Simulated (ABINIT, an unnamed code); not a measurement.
## Zr (Zirconium): vibrational entropy S against temperature, fitted and tested on a withheld row

System: Zr (Zirconium), 2 Zr in the cell, space group P6_3/mmc. Cell as run: a = 3.232, b = 3.232, c = 5.179 Å, angles 90.0, 90.0, 120.0°, 2 atoms.

Method: DFT PBE, scalar-relativistic, plane waves, PseudoDojo norm-conserving pseudopotentials (ABINIT 10.8.3). Settings shared by all rows: cutoff 29 Ha, 12×12×6 k-mesh, nonlocal form Legendre, Gaussian occupations, smearing width 0.01 Ha, 3×3×2 q-mesh, DOS mesh 16×16×9. The base run prints -0.46 GPa, mostly the error of a finite basis; the relaxation, with a smoothed and higher cutoff, had brought the cell to rest. These are harmonic frequencies at zero temperature: anharmonic shifts and linewidths and thermal expansion are left out. Electron-phonon sums were run after this but are left out, since no second program bore their λ out within 30 %; a λ that a log prints is not taken as a result. The cutoff lies under the value recommended for these files.

Harmonic thermodynamic functions per atom, summed over the density of states scaled to three modes an atom; melting is ignored.

Computed values, one withheld:

| temperature (K) | vibrational entropy S (J/mol-atom/K) |
| --- | --- |
| 0 | 0.00 |
| 50 | 5.22 |
| 100 | 15.76 |
| 200 | 30.74 |
| 300 | 40.38 |
| 400 | 47.39 |
| 500 | 52.88 |
| 600 | ? |
| 700 | 61.20 |
| 800 | 64.52 |
| 900 | 67.44 |
| 1000 | 70.06 |

Fit the rows given and predict the vibrational entropy S at temperature = 600 K.

**Law.** At high temperature the harmonic entropy is S = 3R [ln(T/θ₀) + 1] + b/T², with kθ₀ the geometric mean of ħω, so S − 3R ln T is a straight line in 1/T² (3R = 24.943 J/(mol K), T in K). Only rows from 300 K up are used. In symbols, S − 3R ln T = c0 + c1 (10⁴/T²), with vibrational entropy S in J/mol-atom/K.

**Fit.** Least squares on 7 rows: the means are 0.0388556 for 10⁴/T² and -102.141 for S − 3R ln T; the sums about the means are Sxx = 0.00819644 and Sxy = 0.0283915. So c1 = Sxy/Sxx = 3.4639 and c0 = -102.141 − c1 × 0.0388556 = -102.275.

| temperature (K) | 10⁴/T² | S − 3R ln T | computed | fit | computed − fit |
| --- | --- | --- | --- | --- | --- |
| 300 | 0.11111 | -101.8917 | 40.38 | 40.382 | -0.002 |
| 400 | 0.0625 | -102.0575 | 47.39 | 47.389 | 0.001 |
| 500 | 0.04 | -102.1335 | 52.88 | 52.877 | 0.003 |
| 700 | 0.020408 | -102.2062 | 61.20 | 61.202 | -0.002 |
| 800 | 0.015625 | -102.2169 | 64.52 | 64.516 | 0.004 |
| 900 | 0.012346 | -102.2349 | 67.44 | 67.443 | -0.003 |
| 1000 | 0.01 | -102.2429 | 70.06 | 70.063 | -0.003 |

The intercept is 3R (1 − ln θ₀), so θ₀ = exp(1 − c0/3R) = 164 K, or 114 cm⁻¹.

**Prediction.** At temperature = 600 K, 10⁴/T² = 0.027778, the fit gives S − 3R ln T = -102.1788, so the law predicts 57.382 J/mol-atom/K. The computed value is 57.38 J/mol-atom/K, within one unit of its last digit of the prediction. The row lies between fitted rows, so this is an interpolation.

Wall times in the study that this comes from, which may hold more runs than are used here (ABINIT, PBE, Zr, 2 atoms, k-mesh 12×12×6, cutoff 29 Ha), on shared hosts:

| run | q-mesh | hardware | wall time |
| --- | --- | --- | --- |
| single point | – | 16 MPI ranks of Arm Neoverse V2 | 8 s |
| phonons by linear response | 3×3×2 | 16 MPI ranks of Arm Neoverse V2 | 12 min |
| phonon density of states | 3×3×2 | 1 thread of Arm Neoverse V2 | 0.58 s |

Each time is that of one step. Some steps read the files of earlier runs, which need not all be listed here.

[Hosts, paths, dates, database ids (printed as entryN), source tags and the programs' standing remarks are cut or masked in the printed files.]
